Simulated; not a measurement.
Related calculations, starting from AlAs (F-43m).

The structure is cubic, space group F-43m (No. 216). Conventional cell: a = 5.661 Å, b = 5.661 Å, c = 5.661 Å, α = 90.00°, β = 90.00°, γ = 90.00°. Nearest to Al lie 4 As at 2.45 Å. Nearest to As lie 4 Al at 2.45 Å. Farther neighbours are not listed.

```xyz
2
Lattice="0.0000 2.8304 2.8304 2.8304 0.0000 2.8304 2.8304 2.8304 0.0000" Properties=species:S:1:pos:R:3 pbc="T T T"
Al    0.0000    0.0000    0.0000
As    1.4152    1.4152    1.4152
```

The cell and positions come from the Crystallography Open Database and are kept as given unless a step says otherwise.

Gaps on one mesh (6×6×6 mesh, 189 empty bands, screening to 150 eV, PAW set soft_1 files) as the start is changed. Program: an electronic-structure code.

| run | exact-exchange fraction | start gap (eV) | G0W0 gap (eV) |
| --- | --- | --- | --- |
| PBE | 0 | 1.442 | 2.123 |
| PBE with 15 % exact exchange | 0.15 | 2.208 | 2.411 |
| PBE with 20 % exact exchange | 0.2 | 2.470 | 2.503 |
| PBE with 60 % exact exchange | 0.6 | 4.674 | 3.189 |
| PBE with 75 % exact exchange | 0.75 | 5.540 | 3.423 |

Question: Fit the last column against the exact-exchange fraction by a straight line and predict the withheld run, PBE with 35 % exact exchange (exact-exchange fraction = 0.35). How good is the prediction?

Least squares: the means are x = 0.34 and y = 2.730 eV; Σ(x − x̄)(y − ȳ) = 0.7022 and Σ(x − x̄)² = 0.407, so the slope is 1.725.

G0W0: 2.143 +1.7253 x eV, with an r.m.s. residual of 0.014 eV. It predicts 2.747 eV; the run gave 2.772 eV, a miss of +0.025 eV, 2 % of the range of the series. The prediction is good.

The start's gap rises by 5.48 eV per unit and the G0W0 gap by 1.73 eV, 31 % of it: G0W0 removes part of the dependence on its start, not all.

Limits: not at the basis limit; no spin-orbit coupling.

Measured cost of this study's runs, whether or not they are used above (G0W0, AlAs, 2 atoms, k-mesh 6×6×6, cutoff 420 eV, 189 empty bands, screening cutoff 150 eV, contour deformation), all on 1 × NVIDIA H100 80GB HBM3 (shared by up to 6 runs) with 3 threads of AMD EPYC 7R13 (Zen 3), shared host:

| level | runs | wall time |
| --- | --- | --- |
| PBE | 1 | 18 s |
| PBEh | 5 | 22 to 32 s each |

[Paths, hosts, dates, memory and timing lines, banners, echoed tables and standing remarks are left out of the program output.]

[Logs are printed without paths, hosts, clocks, repeated set-up lines and the standing remarks that a program may print on its own settings, such as how far it seeks lower states.]

[Runs of the session that timed out or met a known fault of the program may be left out.]

[Cells called generated may have been cut or substituted from an entry of the Crystallography Open Database or the Materials Project.]

[Hosts, paths, dates, database ids (printed as entryN), source tags and the programs' standing remarks are cut or masked in the printed files.]
